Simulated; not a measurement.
# Charge state 0 of H_i (bond centre, by Se) in Al2Se3 (Cc), part 2 of 2

One charge state (0) of a hydrogen interstitial in Al2Se3 (Cc), run in a cell of 40 host atoms with 1 H put in.

Plane-wave PAW DFT, PBEsol; relaxation and single points of a defect supercell.

So far: The starting structure; Relaxing the atoms, PBEsol.

**3. Single point**

Level of this step: plane-wave PAW DFT, PBEsol; single point of a neutral defect supercell on the structure relaxed with PBEsol.

This run also reports how far each state near the gap is spread, and the spin density at the nuclei.

The input, q0_M1.point/input.yaml:

```yaml
crystal:
  checkpoint: "../q0_M1.relax.run"
  host: checkpoint
basis:
  ecutwfc: 420
  xc_grid: 2
hamiltonian:
  xc: pbesol
kpoints:
  mp_grid: { grid: [1, 1, 1], shift: [0.25, 0.25, 0.25] }
magnetization:
  spin_polarized: true
  initial_magnetization: 1
  spin_locking: { lock_magnetization: hard }
scf:
  occupations: { method: fixed }
  max_iter: 80
output:
  forces: true
  eigenvalues: true
  charged_corrections:
    epsilon: [[6.2, 0.0, -0.07], [0.0, 6.31, 0.0], [-0.07, 0.0, 6.5]]
    static_epsilon: [[8.77, 0.0, -1.53], [0.0, 8.81, 0.0], [-1.53, 0.0, 12.2]]
    defect_position: [0.110909, 0.829314, 0.40158]
  eigenstates: { localisation: true }
  populations: true
  efg: {}
checkpoint:
  read: "../q0_M1.relax.run"
  write: "../q0_M1.point.run"
  compress: false
  write_wavefunctions: false
  write_every: 100000
```

Launch:

```bash
$ dft run input.yaml --threads 4 --pin off --max-ram 6594MiB --backend cpu --events-out ev --progress --plain --runs-dir out
```

Numbers of over 12 decimals in the logs are rounded to 6 here.

The program printed:

```text
[...]
crystal.checkpoint: the structure is that of <dir>, a `relax` run, at its step 12: its result, under pbesol at a charge of 0 e; 41 atoms read, 0 with a starting moment; crystal.structure_sha256 for this input is
[...]
Crystal: 41 atoms, lattice volume = 981.585 Å³
Basis set: ecut = 420 eV, 19191 PW (Γ), exchange–correlation on 144×144×180 points (8 copies of the dense FFT grid, shifted against one another)
Bands: 261, of which v1, the nominal top of the filled ones, is band 217 counted from 1 (216 counted from 0)
Symmetry: 1 space group operations
[...]
k-points: 1
[...]
Starting moments: Σ|m| = 1 μB on 41 of 41 sites; this step starts from the density that it was given
[...]
SCF iter   1: F=—  HF=-138619.643913 eV  |F-HF|=—  |Δ(HF+E_count)|=         —  Δρ=7.20e-7 (↑7.20e-7 ↓6.99e-7)  dr2=2.53e-8  dr2_m=2.46e-10  M=1.000 μB ∫|m|=1.080 μB  β_m=0.30  ethr=1.85e-11  ⟨swp⟩=4.0  Hψ=1306  notcnv=0
[...]
SCF iter   2: F=-138619.643913 eV  HF=-138619.643913 eV  |F-HF|=8.03e-9  |Δ(HF+E_count)|=   3.93e-9  Δρ=5.56e-7 (↑5.56e-7 ↓5.42e-7)  dr2=1.58e-8  dr2_m=1.35e-10  M=1.000 μB ∫|m|=1.080 μB  ethr=5.85e-12  ⟨swp⟩=3.0  Hψ=1174  notcnv=0
SCF 1 converged in 2 iterations: F = -138619.643913 eV  dr2 = 1.58e-8
[...]
SCF converged after 2 iterations
Magnetization: 1.0000 μB (217.0000 up, 216.0000 down)
Absolute magnetization: 1.0628 μB (∫|ρ↑−ρ↓|, with the PAW one-centre terms)
[...]
Per-site moments (μB) at R_I (Å): [(-0.000117041, 0.957068), (0.00080173, 0.955431), (0.00305261, 0.954691), [... 38 left out ...]
Free energy (F): -138619.643913 eV
[...]
Internal energy: -138619.643913 eV  (E = F + TS)
E sigma→0 (E₀):  -138619.643913 eV
Fermi energy:    6.392553 (↑ 6.392553, ↓ 5.840995) eV
[...]
--- Forces (eV/Å), atoms counted from 1 ---
  atom   1  Al     0.00146063    -0.00061546     0.00198638
  atom   2  Al     0.00046027    -0.00053356    -0.00094625
  [... 3 atoms left out ...]
  atom   6  Al     0.00218845     0.00206286    -0.00316172
  [... 2 atoms left out ...]
  atom   9  Al    -0.00099068     0.00447261    -0.00085044
  [... 3 atoms left out ...]
  atom  13  Al    -0.00037717     0.00072702     0.00130036
  [... 4 atoms left out ...]
  atom  18  Se    -0.00033695    -0.00085670    -0.00174551
  [... 2 atoms left out ...]
  atom  21  Se     0.00055469     0.00066701     0.00193943
  [... 5 atoms left out ...]
  atom  27  Se     0.00100658    -0.00106535    -0.00015833
  [... 5 atoms left out ...]
  atom  33  Se    -0.00020493     0.00561371    -0.00256649
  [... 6 atoms left out ...]
  atom  40  Se     0.00174813     0.00032940     0.00242347
  atom  41  H     -0.00014980    -0.00288676     0.00041797
  max |Σ_I F_I| component: 3.73e-5 eV/Å
--- PAW observables at the nuclei: V_zz in 10²¹ V/m², potentials from the cell's mean, atoms counted from 1 ---
  atom   1  Al V_zz =    -1.947246   η = 0.3337   by run symmetry: allowed
            electrostatic potential = -1226.428130 V   contact ρ = 10042.638700 e/Å³   contact ρ_s (e/Å³): all electrons -0.029523, valence -0.029343
  [... 8 lines on atoms farther from the defect left out ...]
  atom   6  Al V_zz =    -1.719610   η = 0.3060   by run symmetry: allowed
[...]
atom   9  Al V_zz =    -2.261779   η = 0.5850   by run symmetry: allowed
[...]
atom  13  Al V_zz =    -1.809744   η = 0.6620   by run symmetry: allowed
[...]
atom  18  Se V_zz =   -21.254560   η = 0.4113   by run symmetry: allowed
[...]
atom  21  Se V_zz =   -20.890236   η = 0.5289   by run symmetry: allowed
[...]
atom  27  Se V_zz =   -11.599464   η = 0.3807   by run symmetry: allowed
[...]
atom  33  Se V_zz =   +16.704628   η = 0.9440   by run symmetry: allowed
[...]
atom  40  Se V_zz =   -12.880226   η = 0.5870   by run symmetry: allowed
[...]
atom  41  H  V_zz =    +1.002752   η = 0.0155   by run symmetry: allowed
[...]
--- Band table (eV) ---
[...]
--- Löwdin populations: 41 sites ---
  site symbol       q [e]    m [muB]
     0     Al      2.5178    -0.0004
     1     Al      2.5072     0.0033
  [... 3 atoms left out ...]
     5     Al      2.4990     0.0013
  [... 2 atoms left out ...]
     8     Al      2.5409     0.1901
  [... 3 atoms left out ...]
    12     Al      2.5007     0.0070
  [... 4 atoms left out ...]
    17     Se     16.3097     0.0507
  [... 2 atoms left out ...]
    20     Se     16.3354     0.0015
  [... 5 atoms left out ...]
    26     Se     16.2061     0.0218
  [... 5 atoms left out ...]
    32     Se     16.0912     0.4224
  [... 6 atoms left out ...]
    39     Se     16.2110     0.0311
    40      H      1.0946     0.1100
  spilling = 0.004228 (of n_electrons = 433.000000)
```

Wall time 24 s (4 threads of Arm Neoverse V2, shared host); peak memory 2.6 GiB; 94 s of CPU time.

States next to the filling edge at the first k-point, on the run's own zero (eigenstates.tsv). The participation number counts the atoms that a state is spread over, of 41; bands count from 0.

```tsv
spin	band	energy (eV)	occupation	participation	largest share on	share
down	210	5.056	1.00	17.3	Se22	0.15
down	211	5.252	1.00	22.3	Se20	0.10
down	212	5.389	1.00	11.8	Se19	0.15
down	213	5.537	1.00	13.6	Se22	0.17
down	214	5.703	1.00	11.3	Se23	0.19
down	215	5.841	1.00	11.1	Se24	0.17
down	216	6.935	0.00	6.2	Se33	0.32
down	217	8.368	0.00	26.7	Al6	0.09
down	218	8.472	0.00	29.8	Al7	0.07
down	219	8.511	0.00	35.8	Al2	0.06
down	220	8.573	0.00	33.1	Al2	0.07
up	211	5.227	1.00	22.6	Se20	0.11
up	212	5.367	1.00	12.0	Se19	0.16
up	213	5.519	1.00	13.8	Se22	0.15
up	214	5.677	1.00	11.7	Se23	0.19
up	215	5.829	1.00	11.2	Se24	0.17
up	216	6.393	1.00	6.6	Se33	0.31
up	217	8.355	0.00	26.5	Al6	0.09
up	218	8.463	0.00	31.5	Al8	0.06
up	219	8.501	0.00	36.6	Al2	0.05
up	220	8.564	0.00	33.1	Al2	0.07
up	221	8.630	0.00	30.4	Al12	0.09
```

Under PBEsol at one point at (¼, ¼, ¼), the highest filled state is spin up, spread over 7 of 41 atoms, and the lowest empty one, 0.54 eV above it, is spin down, spread over 6 of 41 atoms.

Löwdin populations of the atoms near the centre, and their excess over far atoms of the same element, which can also hold differences between inequivalent host sites (the log counts sites from 0):

```tsv
atom	distance from the centre (Å)	electrons	excess
H41	0.09	1.095	-
Al9	1.62	2.541	0.034
Se33	1.87	16.091	-0.160
Al13	2.98	2.501	-0.006
Se40	3.11	16.211	-0.040
Se27	3.14	16.206	-0.045
Al1	3.16	2.518	0.011
Se18	3.27	16.310	0.058
```

The largest moments in the atoms' spheres: Se33 0.11, H41 0.10, Se18 0.03, Al9 0.02, Se40 0.02, Se20 0.02 μB.

Isotropic hyperfine couplings from the contact spin densities (Fermi contact term with core polarisation, no dipolar part), the largest:

```tsv
atom	isotope	distance from the centre (Å)	contact spin density (e/Å³)	A (MHz)
Al9	27Al	1.62	1.85	319.9
H41	1H	0.09	0.308	203.8
Se20	77Se	4.92	0.989	125.5
Se33	77Se	1.87	0.967	122.7
Se27	77Se	3.14	0.518	65.7
Se28	77Se	6.08	0.492	62.4
Al4	27Al	6.69	0.319	55.1
Se19	77Se	6.79	0.103	13.0
Al3	27Al	5.14	0.0647	11.2
Se26	77Se	3.85	0.0841	10.7
```

**4. Summary of results**

| Quantity | Value |
| --- | --- |
| charge | 0 |
| total moment | 1.00 μB, locked in the input |
| energy gained in the first finished relaxation of this state as set up | 7.66 eV, from the start as set up |
| largest displacement from the places given at the start | 0.64 Å |
| neighbours of H41 | Al 1.69, Se 1.81, Al 2.92, Al 3.09, Se 3.15, Se 3.16 Å |
| highest filled state at the first k-point | spin up, spread over 7 of 41 atoms |
| lowest empty state at the first k-point | 0.54 eV above it, spin down, spread over 6 of 41 atoms |
| largest contact hyperfine coupling | 320 MHz (27Al, Al9) |

What this shows: At charge 0 the cell relaxes by 7.66 eV from its start (a figure that depends in part on that start) in its first finished relaxation; after the last one (PBEsol) atoms stand up to 0.64 Å from the places given at the start; at the first k-point the highest filled state is spread over 7 of 41 atoms and the lowest empty one lies 0.54 eV above it. The energy fell by 7.657 eV from the randomly displaced start; against the sites as typed, Se33 ends farthest off, by 0.64 Å, once the mean shift is taken out. Limits: one k-point off the zone centre stands for the whole zone; PBEsol makes the gap too small and tends to spread out bound carriers.

[Logs are printed without paths, hosts, clocks, repeated set-up lines and the standing remarks that a program may print on its own settings, such as how far it seeks lower states.]

[Hosts, paths, dates, database ids (printed as entryN), source tags and the programs' standing remarks are cut or masked in the printed files.]

[A defect's name tells the site on which it was built; relaxed atoms can leave that site.]

[For some hosts the program warned that the k-mesh of the response run may be too coarse for force constants and the static dielectric constant; such warnings are not shown here.]
